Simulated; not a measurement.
**CrSBr: checking a spin model with pencil and paper**

Task: from a short table of exchange couplings for CrSBr, derive the molecular field and what follows from it.

Program: an electronic-structure code. Level of theory: PBE with U = 3.5 eV on Cr d; plane-wave spin-polarised DFT, collinear, default PAW files, exchange couplings from one run's states. Results are calculated unless marked as measured.

## Step 1: The structure

Symmetry: Pmmn, No. 59, orthorhombic system. The conventional cell has a = 3.540 Å, b = 4.755 Å, c = 8.394 Å, α = 90.00°, β = 90.00°, γ = 90.00°. Cr has 4 S at 2.39 to 2.42 Å and 2 Br at 2.51 Å nearest. S has 4 Cr at 2.39 to 2.42 Å nearest. Nearest to Br lie 2 Cr at 2.51 Å. Farther neighbours and most contacts between anions are not listed.

## Step 2: Given

Input file input.yaml:

```yaml
crystal:
  lattice:
    - [3.54045614, 0.0, 0.0]
    - [0.0, 4.75547185, 0.0]
    - [0.0, 0.0, 8.39404235]
  atoms:
    - { symbol: Cr, position: [0.5, 0.0, 0.8787434], spin: 2.9 }
    - { symbol: Cr, position: [0.0, 0.5, 0.1212566], spin: 2.9 }
    - { symbol: S, position: [0.5, 0.5, 0.92950143] }
    - { symbol: S, position: [0.0, 0.0, 0.07049857] }
    - { symbol: Br, position: [0.0, 0.0, 0.66595786] }
    - { symbol: Br, position: [0.5, 0.5, 0.33404214] }
magnetization:
  spin_polarized: true
kpoints:
  mp_grid: { grid: [8, 6, 4] }
  band_path:
    path:
      - [0.0, 0.0, 0.0]
      - [0.5, 0.0, 0.0]
      - [0.5, 0.5, 0.0]
      - [0.0, 0.5, 0.0]
      - [0.0, 0.0, 0.0]
      - [0.0, 0.0, 0.5]
      - [0.5, 0.0, 0.5]
    npoints: 11
hamiltonian:
  xc: pbe
  hubbard:
    sites: [{ species: Cr, l: d, u_eff: 3.5, starting_ns: occupation_matrices }]
scf:
  occupations: { method: fermi_dirac, width: 0.1 }
  lower_state_search: "off"
output:
  write_bands: true
  eigenstates:
    nscf_kmesh: { grid: [8, 6, 4] }
    top_band: c54
    exchange_couplings: { magnetic: [{ species: Cr }] }
checkpoint:
  read: ground.run
```

On the command line:

```sh
$ dft run input.yaml --threads 4 --pin off --max-ram 8192MiB --backend cpu --events-out ev --progress --plain --runs-dir out
```

Numbers of over 12 decimals in the logs are rounded to 6 here.

The log of the run:

```text
[...]
k-point 0 ↑: bands = [... 23 lower, 2.9470, 3.4831, 3.7813, 4.4415, 4.6360, 4.9447, 5.1450, 5.8636, ... 6 higher]
  k-point 1 ↑: bands = [... 23 lower, 3.1296, 3.5270, 3.6836, 4.2618, 4.7557, 4.8944, 5.0979, 5.7680, ... 6 higher]
  k-point 2 ↑: bands = [... 23 lower, 3.3105, 3.5726, 3.5943, 4.0271, 4.8425, 4.9475, 4.9671, 5.7220, ... 6 higher]
  k-point 59 ↓: bands = [... 23 lower, 3.8911, 8.5095, 8.5095, 8.9435, 8.9435, 9.1656, 9.1656, 9.6350, ... 6 higher]
Occupation matrices written to <dir>
[key lines of the parts left out:]
SCF converged after 12 iterations
Magnetization: 6.0006 μB (30.0003 up, 23.9997 down)
Free energy (F): -14126.524480 eV
Fermi energy:    5.390493 eV
```

Wall time 3.5 min (4 threads of Arm Neoverse V2, shared host); peak memory 1.9 GiB; 14 min of CPU time.

This run about the ferromagnetic state, at constrained moments, gave the couplings below. The convention is E = −Σ J_ij e_i·e_j over ordered pairs of unit vectors, so every pair counts twice and J > 0 favours parallel moments. The Cr atoms that carry the moments see the same couplings, so one of them stands for all; s is +1 for neighbours whose moment is parallel in this state and −1 for opposed ones.

```tsv
distance (Å)	neighbours z	s	J (meV)
3.54	2	+1	7.92
3.60	4	+1	7.44
4.76	2	+1	2.79
```

Shells beyond 4.76 Å are left out: from this cut on the running sum stays, over the next shells, within 2.5 % of the sum out to 11.9 Å, so closeness to the program's value is partly built in; the exercise shows the formula.

## Step 3: The molecular field

Replace the neighbours of one spin by their thermal mean, ⟨e_j⟩ = s_j m ẑ. Since each pair enters the energy twice, the spin feels E = −h e_z with h = 2 J₀ m and J₀ = Σ z s J. A classical unit vector in this field has m = L(h/k_BT), and the Langevin function starts as L(x) ≈ x/3. A solution with m ≠ 0 first appears where 2 J₀/(3 k_BT) = 1.

| distance (Å) | z × s × J | term (meV) | running J₀ (meV) | 2 J₀/3k_B (K) |
| --- | --- | --- | --- | --- |
| 3.54 | 2 × (+1) × (7.92) | 15.8 | 15.8 | 123 |
| 3.60 | 4 × (+1) × (7.44) | 29.8 | 45.6 | 353 |
| 4.76 | 2 × (+1) × (2.79) | 5.58 | 51.2 | 396 |

With k_B = 0.08617 meV/K: T = 2 × 51.18 / (3 × 0.08617) = 396 K. The program, summing all shells, gives 394 K.

## Step 4: A check against total energies

The energy of a collinear order is −Σ z s J a spin, with the signs s of that order. Summed by program over every pair out to 11.9 Å, against the free energies of self-consistent runs at a smearing of 0.1 eV (meV a magnetic atom, above «ferro ++»; q in fractions of the reciprocal vectors of the smallest cell):

| typed order | from the couplings | self-consistent | largest moment (μB) |
| --- | --- | --- | --- |
| antiferro q=(0,1/2,0) +−+− | 41.9 | 39.6 | 2.93 |
| antiferro q=(1/2,0,0) +−+− | 62.5 | 59.2 | 2.88 |
| antiferro +− | 63.6 | 61.2 | 2.89 |
| antiferro q=(1/2,1/2,0) +−+− | 74.7 | 67.7 | 2.89 |

## Step 5: Outcome

```json
{"J₀ from the table": "51.2 meV", "mean-field temperature by hand": "396 K", "mean-field temperature of the program": "394 K"}
```

The table gives J₀ = 51.2 meV and a mean-field temperature of 396 K, 0.37 % from the program's value. Summed by distance, the neighbours at 3.60 Å support the order most, with 29.8 meV. The couplings miss the energies of the other orders by up to 10 %; leaving out the last 1 Å of pairs moves the sums by under 0.01 meV. Couplings as large as those listed do not join the spins in all three directions, so the real order hangs on weaker ones, and an isotropic model of layers or chains alone would not order above 0 K. Fluctuations lower the estimate: 169 K by Tyablikov, against 394 K in mean field. The measured 140 K (Neel temperature from power-law fit of ordered moment; “Dynamic Magnetic Crossover at the Origin of the Hidden-Order in van der Waals Antiferromagnet CrSBr” (2022, arxiv:2203.11785)) is not set against the computed temperatures: the state computed is of another kind than the measured one, or its couplings lead away from it.

Caveats: This exercise is set only for crystals whose listed pairs give the program's mean-field value within 4 %, so that agreement is no test of the method. Temperatures are for classical spins of fixed length. The cell is a computed entry of a database, at its computed volume; whether it is the phase that this substance takes at low temperature was not checked, so the results belong to this structure alone. Left out of this account: 1 Monte Carlo run that failed a check (kept pairs that miss the full mean field or do not join the spins in all directions, a cold end out of equilibrium, or a doubtful anisotropy). The program's own search for lower states was off in the run that this rests on.

[Logs and program files are shortened in this print: banners, set-up blocks, solver, clock and traceback lines can be left out without a mark of their own.]

[Logs are printed without paths, hosts, clocks, repeated set-up lines and the standing remarks that a program may print on its own settings, such as how far it seeks lower states.]

[Hosts, paths, dates, database ids (printed as entryN), source tags and the programs' standing remarks are cut or masked in the printed files.]

[Where a cell is said to come from a database of computed structures, the database is the Materials Project.]
